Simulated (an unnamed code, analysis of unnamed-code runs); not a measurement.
# Calculated records

**Core levels around Zn_Al in AlN (P6_3mc)**

The cell holds 72 atoms: 35 Al, 36 N and 1 Zn. Cell: a = 9.389 Å, b = 9.389 Å, c = 10.035 Å, α = 90.0°, β = 90.0°, γ = 120.0°. It derives from AlN (space group P6_3mc). Nearest the centre at fractional (0.444, 0.556, 0.500): Zn34 at 0.03 Å, N35 at 2.02 Å, N43 at 2.02 Å, N11 at 2.02 Å, N40 at 2.08 Å, Al33 at 3.09 Å, Al41 at 3.09 Å, Al9 at 3.09 Å.

| Item | Value |
| --- | --- |
| method | plane-wave PAW DFT, PBE; single point of a charged defect supercell with a full core hole on one atom; PAW set soft_1 (and 1 further level or step) |
| program | unnamed code and analysis of the unnamed code runs 0.2.0 |
| settings of one run | cutoff 420 eV, 1×1×1 k-mesh, smearing width 0.01 eV, host energy dense -462.13 eV/atom, host miss at planned k 0.0460777 eV/atom, planned k 1x1x1 Gamma-centred, hole atom 35, distance 3.116 Å, PAW set soft 1, cell from the host's, relaxed in a run of its own |
| cost | 7 runs, 60 s in all on 4 threads of Arm Neoverse V2, shared host (the runs of this entry) |
| notes | The run is spin-polarised, with a total moment of 0.00 μB a cell (absolute 0.35). One k-point samples the zone, so gaps and level spacings can miss the band edges. The program’s warnings: structure snapped to symmetry. Limits: sampling at the zone centre alone can move energies of charged and open-shell states by tenths of an eV or more in cells of this size; PBE makes the gap too small and tends to spread out bound carriers. |
| shift of N 1s on N35, 2.0 Å from the centre | -0.67 eV |
| shift of N 1s on N40, 2.1 Å from the centre | -0.54 eV |
| shift of Al 2p on Al33, 3.1 Å from the centre | -0.28 eV |
| shift of N 1s on N36, 3.1 Å from the centre | -0.17 eV |

The largest shift is -0.67 eV, on N35: a lower binding energy, as for an atom that has gained charge or whose hole is screened by the defect's electrons. Total-energy differences hold the final-state screening. The far atom is only some ångströms off, so it stands for the bulk roughly; holes see their images.

[Hosts, paths, dates, database ids (printed as entryN), source tags and the programs' standing remarks are cut or masked in the printed files.]
